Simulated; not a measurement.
# Cs_Mg (+1) in a 72-atom cell of MgF2 (P4_2/mnm), part 2 of 2

Wanted: the geometry of Cs_Mg at charge +1 in MgF2 (P4_2/mnm), and the states that it brings. We take a cell of 72 host atoms with 1 Mg taken out and 1 Cs put in.

Plane-wave PAW DFT, PBEsol; relaxation and single points of a defect supercell at fixed charge in a uniform background.

So far: Set-up; Geometry, PBEsol.

## Step 3: Single point

Level of this step: plane-wave PAW DFT, PBEsol; single point of a charged defect supercell on the structure relaxed with PBEsol; PAW set soft_1.

Defect states can disperse in a cell of this size, so the energy is taken again at a 2×2×2 shifted mesh, on the relaxed structure. This run also reports how far each state near the gap is spread.

The sampling is now a 2×2×2 shifted mesh.

The input, qp1.point/input.yaml:

```yaml
crystal:
  checkpoint: "../qp1.relax.run"
  host: checkpoint
total_charge: 1
basis:
  ecutwfc: 420
  xc_grid: 2
hamiltonian:
  xc: pbesol
  pseudopotentials: { kind: paw, paw: { folder: soft_1 }, xc_functional: pbe }
kpoints:
  mp_grid: { grid: [2, 2, 2], shift: [0.5, 0.5, 0.5] }
scf:
  occupations: { method: fermi_dirac, width: 0.01 }
  max_iter: 60
output:
  forces: true
  eigenvalues: true
  charged_corrections:
    epsilon: [2.03, 2.03, 2.06]
    static_epsilon: [5.73, 5.73, 4.84]
    defect_position: [0.5, 0.5, 0.666667]
  eigenstates: { localisation: true }
  populations: true
  band_densities: [{ bands: [v1, v1] }, { bands: [c1, c1] }]
  write_density: true
  write_potential: true
  volumetric_format: npy
  elf: true
checkpoint:
  read: "../qp1.relax.run"
  write: "../qp1.point.run"
  compress: false
  write_wavefunctions: false
  write_every: 100000
```

Run with:

```
$ dft run input.yaml --threads 4 --pin off --max-ram 15073MiB --backend cpu --events-out ev --progress --plain --runs-dir out
```

Numbers of over 12 decimals in the logs are rounded to 6 here.

The program printed:

```text
[...]
crystal.checkpoint: the structure is that of <dir>, a `relax` run, at its step 13: its result, under pbesol at a charge of 1 e; 72 atoms read, 0 with a starting moment; crystal.structure_sha256 for this input is
[...]
Crystal: 72 atoms, lattice volume = 791.292 Å³
Basis set: ecut = 420 eV, 15483 PW (Γ), exchange–correlation on 128×128×128 points (8 copies of the dense FFT grid, shifted against one another)
Bands: 359, of which v1, the nominal top of the filled ones, is band 287 counted from 1 (286 counted from 0)
Symmetry: 1 space group operations
[...]
k-points: 4 of 8 (time reversal used)
[...]
Stability of the state it starts from, as read at its close in the unpolarized treatment: not read negative (Ritz values of 1 − χ₀K, real part plus size of imaginary part, from 1.1 to 1.2, by its mixing steps under no symmetry)
[...]
iter 1 solved again at ethr=1.38e-7 eV; its pass at ethr=3.10e-3 eV (dr2=7.91e-4 eV) is discarded
[...]
SCF iter   8: F=-88099.208876 eV  HF=-88099.208876 eV  |F-HF|=8.92e-9  |Δ(HF+E_count)|=   7.32e-9  Δρ=1.95e-6  dr2=2.01e-8  ethr=1.74e-11  ⟨swp⟩=7.0  Hψ=7764  notcnv=0
SCF 1 converged in 8 iterations: F = -88099.208876 eV  dr2 = 2.01e-8
[...]
SCF converged after 8 iterations
Free energy (F): -88099.208876 eV
[...]
Internal energy: -88099.208876 eV  (E = F + TS)
E sigma→0 (E₀):  -88099.208876 eV
Fermi energy:    2.898556 eV
[...]
--- Forces (eV/Å), atoms counted from 1 ---
  atom   1  Mg    -0.00345856     0.00623091    -0.00246202
  atom   2  Mg     0.00023265     0.00049179     0.00127477
  [... 12 atoms left out ...]
  atom  15  F     -0.00806873    -0.01049864     0.00019812
  [... 12 atoms left out ...]
  atom  28  F     -0.01283026    -0.00236543    -0.01776180
  [... 5 atoms left out ...]
  atom  34  F     -0.00339002     0.00000124     0.00138723
  atom  35  F      0.00387859     0.00188576     0.00214107
  [... 12 atoms left out ...]
  atom  48  F     -0.00015560     0.00638959     0.01025155
  [... 5 atoms left out ...]
  atom  54  F      0.00877875    -0.00890427     0.00198197
  [... 1 atom left out ...]
  atom  56  Mg    -0.00584424     0.00019497    -0.00784576
  [... 5 atoms left out ...]
  atom  62  Mg    -0.00186557     0.00236814     0.00560921
  [... 5 atoms left out ...]
  atom  68  Cs     0.01422831     0.01250140     0.01661649
  [... 2 atoms left out ...]
  atom  71  F      0.00504580    -0.00094656    -0.00846949
  [... 1 atom left out ...]
  max |Σ_I F_I| component: 5.39e-5 eV/Å
[...]
F Makov-Payne    = n/a  (the rows are of the electrons' constant alone; dft place-levels tells what screens the charge)
[...]
--- Band table (eV) ---
[...]
[... further k-points left out ...]
--- Löwdin populations: 72 sites ---
  site symbol       q [e]
     0     Mg      8.3424
     1     Mg      8.3413
  [... 12 atoms left out ...]
    14      F      7.6606
  [... 12 atoms left out ...]
    27      F      7.5468
  [... 5 atoms left out ...]
    33      F      7.5527
    34      F      7.7659
  [... 12 atoms left out ...]
    47      F      7.6986
  [... 5 atoms left out ...]
    53      F      7.6959
  [... 1 atom left out ...]
    55     Mg      8.3427
  [... 5 atoms left out ...]
    61     Mg      8.3428
  [... 5 atoms left out ...]
    67     Cs      7.4702
  [... 2 atoms left out ...]
    70      F      7.6571
  [... 1 atom left out ...]
  spilling = 0.004380 (of n_electrons = 574.000000)
--- Band densities, each state counted as filled ---
  window                                       electrons  max residual (eV)  cut levels
  bands: [v1, v1]                               2.000000             1.5e-9           0
  bands: [c1, c1]                               2.000000             1.9e-4           0
```

Elapsed: 91 s, on 4 threads of Arm Neoverse V2, shared host; peak memory 4.9 GiB; 5.9 min of CPU time.

Under PBEsol at a 2×2×2 shifted mesh the largest force component on this structure is 0.02 eV/Å.

From eigenstates.tsv, first k-point; energies on the run's zero. The participation number counts the atoms that a state is spread over, of 72; bands count from 0.

| spin | band | energy (eV) | occupation | participation | largest share on | share |
| --- | --- | --- | --- | --- | --- | --- |
| both | 281 | 2.242 | 2.00 | 28.0 | F24 | 0.11 |
| both | 282 | 2.271 | 2.00 | 26.8 | F45 | 0.08 |
| both | 283 | 2.315 | 2.00 | 13.9 | F59 | 0.14 |
| both | 284 | 2.404 | 2.00 | 24.3 | F48 | 0.09 |
| both | 285 | 2.554 | 2.00 | 13.4 | Cs68 | 0.17 |
| both | 286 | 2.574 | 2.00 | 20.9 | Cs68 | 0.12 |
| both | 287 | 3.216 | 0.00 | 6.5 | Cs68 | 0.29 |
| both | 288 | 10.127 | 0.00 | 69.2 | F35 | 0.02 |
| both | 289 | 11.296 | 0.00 | 55.9 | F66 | 0.04 |
| both | 290 | 11.322 | 0.00 | 53.2 | F64 | 0.03 |
| both | 291 | 11.539 | 0.00 | 58.5 | F11 | 0.03 |

Under PBEsol at the first k-point of a 2×2×2 shifted mesh, the highest filled state is spread over 21 of 72 atoms, and the lowest empty one, 0.64 eV above it, is spread over 7 of 72 atoms.

Löwdin populations of the atoms near the centre, and their excess over far atoms of the same element, which can also hold differences between inequivalent host sites (the log counts sites from 0):

| atom | distance from the centre (Å) | electrons | excess |
| --- | --- | --- | --- |
| Cs68 | 0.52 | 7.470 | - |
| F54 | 2.16 | 7.696 | -0.074 |
| F48 | 2.16 | 7.699 | -0.071 |
| F15 | 2.24 | 7.661 | -0.109 |
| F71 | 2.25 | 7.657 | -0.113 |
| F28 | 2.47 | 7.547 | -0.223 |
| F34 | 2.47 | 7.553 | -0.217 |
| Mg62 | 3.17 | 8.343 | 0.001 |

Smooth density of the highest filled band in the ab plane at fractional z = 0.667, through the centre, with atoms of Mg and F and Cs within 0.45 Å of it.

Values in Å⁻³, 13 rows by 16 columns, each cell a mean:
```
0.00 0.00 0.00 0.00 0.00 0.00 0.00 0.00 0.00 0.00 0.00 0.00 0.00 0.01 0.01 0.00
0.00 0.00 0.00 0.00 0.01 0.04 0.01 0.00 0.00 0.00 0.00 0.00 0.00 0.05 0.03 0.00
0.00 0.00 0.00 0.00 0.00 0.02 0.02 0.00 0.00 0.00 0.00 0.00 0.00 0.04 0.01 0.00
0.00 0.01 0.01 0.00 0.00 0.00 0.00 0.00 0.00 0.01 0.04 0.05 0.02 0.00 0.00 0.00
0.00 0.01 0.05 0.04 0.00 0.00 0.02 0.04 0.03 0.02 0.31 0.18 0.04 0.00 0.00 0.00
0.00 0.00 0.00 0.01 0.00 0.03 0.04 0.01 0.06 0.02 0.01 0.00 0.00 0.00 0.00 0.00
0.00 0.00 0.00 0.00 0.00 0.02 0.06 0.03 0.03 0.01 0.00 0.00 0.00 0.00 0.00 0.00
0.00 0.00 0.00 0.00 0.01 0.03 0.02 0.01 0.01 0.00 0.00 0.00 0.00 0.01 0.00 0.00
0.00 0.00 0.00 0.00 0.02 0.31 0.10 0.00 0.00 0.00 0.00 0.00 0.00 0.02 0.01 0.00
0.00 0.00 0.00 0.00 0.02 0.15 0.03 0.00 0.00 0.00 0.00 0.00 0.00 0.00 0.00 0.00
0.00 0.02 0.04 0.02 0.00 0.01 0.00 0.00 0.00 0.01 0.02 0.00 0.00 0.00 0.00 0.00
0.00 0.02 0.03 0.01 0.00 0.00 0.00 0.00 0.00 0.00 0.01 0.01 0.00 0.00 0.00 0.00
0.00 0.00 0.00 0.00 0.00 0.00 0.00 0.00 0.00 0.00 0.00 0.00 0.00 0.00 0.00 0.00
```
Columns run along a (9.3 Å), rows up along b (9.3 Å). Atoms in or near the plane, at fractional coordinates: Mg at (0.99, 0.01), F at (0.34, 0.32), F at (0.15, 0.15), Mg at (0.00, 0.50), F at (0.35, 0.84), F at (0.16, 0.65), Mg at (0.50, 0.00), F at (0.85, 0.35), F at (0.65, 0.15), Cs at (0.46, 0.54), F at (0.85, 0.85), F at (0.68, 0.66).

Smooth density of the lowest empty band in the ab plane at fractional z = 0.667, through the centre, with atoms of Mg and F and Cs within 0.45 Å of it.

Ten steps, logarithmic in the rise over the least value, from '_' (-0.03 Å⁻³) to '@' (0.30 Å⁻³), each cell a mean:
```
====================================================
============================================++++====
================++++========================**++++==
================++++++==================++****++====
==================++++====================++++++====
====================================++++============
========================++======++++****++==========
======++++============++++++++++##%%@@%%**++========
======++++++========++**####**++%%@@%%##++++========
================++++++++##%%##++++**++++++==========
================++****==__**##++====================
================++####**--++**++====================
================++**####**++++======================
================++++++**++++========================
==============++**##**++============================
==============++##@@##++============================
============++**@@@@++==============================
============++**%%%%++==============================
========++====++++++++==============================
====++++**++====++++================================
====++****++========================================
====++++============================================
====================================================
====================================================
```
Columns run along a (9.3 Å), rows up along b (9.3 Å). Atoms in or near the plane, at fractional coordinates: Mg at (0.99, 0.01), F at (0.34, 0.32), F at (0.15, 0.15), Mg at (0.00, 0.50), F at (0.35, 0.84), F at (0.16, 0.65), Mg at (0.50, 0.00), F at (0.85, 0.35), F at (0.65, 0.15), Cs at (0.46, 0.54), F at (0.85, 0.85), F at (0.68, 0.66).

ELF in the ab plane at fractional z = 0.667, through the centre, with atoms of Mg and F and Cs within 0.45 Å of it. It is the smooth field of the valence electrons, not physical close to the nuclei.

Values, 13 rows by 16 columns, each cell a mean:
```
0.21 0.04 0.02 0.02 0.21 0.42 0.27 0.20 0.24 0.08 0.02 0.02 0.29 0.55 0.36 0.20
0.02 0.02 0.02 0.11 0.66 0.72 0.76 0.34 0.03 0.03 0.02 0.09 0.66 0.70 0.76 0.39
0.02 0.04 0.11 0.10 0.53 0.73 0.74 0.35 0.02 0.03 0.11 0.11 0.41 0.72 0.73 0.34
0.07 0.52 0.72 0.57 0.17 0.24 0.21 0.18 0.10 0.28 0.71 0.67 0.29 0.15 0.15 0.03
0.13 0.72 0.67 0.76 0.32 0.25 0.73 0.85 0.64 0.35 0.73 0.73 0.57 0.04 0.02 0.02
0.18 0.29 0.65 0.55 0.13 0.67 0.83 0.41 0.74 0.47 0.40 0.58 0.24 0.02 0.02 0.14
0.24 0.12 0.05 0.04 0.06 0.52 0.79 0.63 0.85 0.59 0.05 0.03 0.07 0.18 0.09 0.27
0.12 0.03 0.02 0.03 0.30 0.42 0.39 0.50 0.50 0.14 0.01 0.09 0.57 0.75 0.65 0.19
0.02 0.02 0.02 0.13 0.71 0.71 0.74 0.28 0.02 0.01 0.02 0.14 0.69 0.67 0.77 0.42
0.04 0.27 0.40 0.19 0.43 0.71 0.69 0.24 0.04 0.31 0.47 0.26 0.25 0.57 0.50 0.14
0.24 0.75 0.70 0.69 0.17 0.12 0.08 0.02 0.22 0.74 0.69 0.73 0.24 0.04 0.02 0.01
0.15 0.65 0.74 0.72 0.19 0.02 0.02 0.04 0.14 0.61 0.75 0.72 0.23 0.02 0.02 0.06
0.25 0.14 0.33 0.22 0.03 0.02 0.03 0.25 0.24 0.16 0.28 0.20 0.03 0.02 0.05 0.27
```
Columns run along a (9.3 Å), rows up along b (9.3 Å). Atoms in or near the plane, at fractional coordinates: Mg at (0.99, 0.01), F at (0.34, 0.32), F at (0.15, 0.15), Mg at (0.00, 0.50), F at (0.35, 0.84), F at (0.16, 0.65), Mg at (0.50, 0.00), F at (0.85, 0.35), F at (0.65, 0.15), Cs at (0.46, 0.54), F at (0.85, 0.85), F at (0.68, 0.66).

From the caveats of place-levels on the PBEsol run of this state at a 2×2×2 shifted mesh, each cut to its opening words:

- charge +1: it parts from the run at its places by a charge that spreads by about 1.7 Å along one vector (1.6 Å or more is wide), by its potential at epsilon [2.03, 2.03, [...]
- charge +1: its displacements don't fall off away from the defect: farther atoms stand 0.058 Å off the host's places

## Step 4: Summary of results

| Quantity | Value |
| --- | --- |
| charge | +1 |
| total moment | none, the run has no spin polarisation |
| energy gained in the first finished relaxation of this state as set up | 7.79 eV, from the randomly displaced start |
| largest displacement from the ideal sites | 0.67 Å |
| neighbours of Cs68 | F 2.20, F 2.21, F 2.34, F 2.34, F 2.51, F 2.52 Å |
| move of Cs68 off its site | 0.52 Å |
| highest filled state at the first k-point | spread over 21 of 72 atoms |
| lowest empty state at the first k-point | 0.64 eV above it, spread over 7 of 72 atoms |

**Reading.** At charge +1 the cell relaxes by 7.79 eV from its start (a figure that depends in part on that start) in its first finished relaxation; after the last one (PBEsol) atoms stand up to 0.67 Å from the ideal sites; at the first k-point the highest filled state is spread over 21 of 72 atoms and the lowest empty one lies 0.64 eV above it. place-levels (PBEsol) holds charge +1 at 0 μB (lowest) and 2 μB (0.08 eV over the lowest), and puts (+1/0) at 0.23 eV above the valence top, with a gap of 6.89 eV. The energy fell by 7.795 eV from the randomly displaced start; against the sites as typed, F28 ends farthest off, by 0.67 Å, once the mean shift is taken out. Against a neutral run at the same places, place-levels reads the difference in charge as wide (1.72 Å where it is widest against the cell, wide from 1.59 Å); the carrier so read can be that of either run. Keep in mind: PBEsol makes the gap too small and tends to spread out bound carriers; spin–orbit coupling, which can matter with heavy atoms, is left out.

[Logs are printed without paths, hosts, clocks, repeated set-up lines and the standing remarks that a program may print on its own settings, such as how far it seeks lower states.]

[Hosts, paths, dates, database ids (printed as entryN), source tags and the programs' standing remarks are cut or masked in the printed files.]

[A defect's name tells the site on which it was built; relaxed atoms can leave that site.]

[For some hosts the program warned that the k-mesh of the response run may be too coarse for force constants and the static dielectric constant; such warnings are not shown here.]
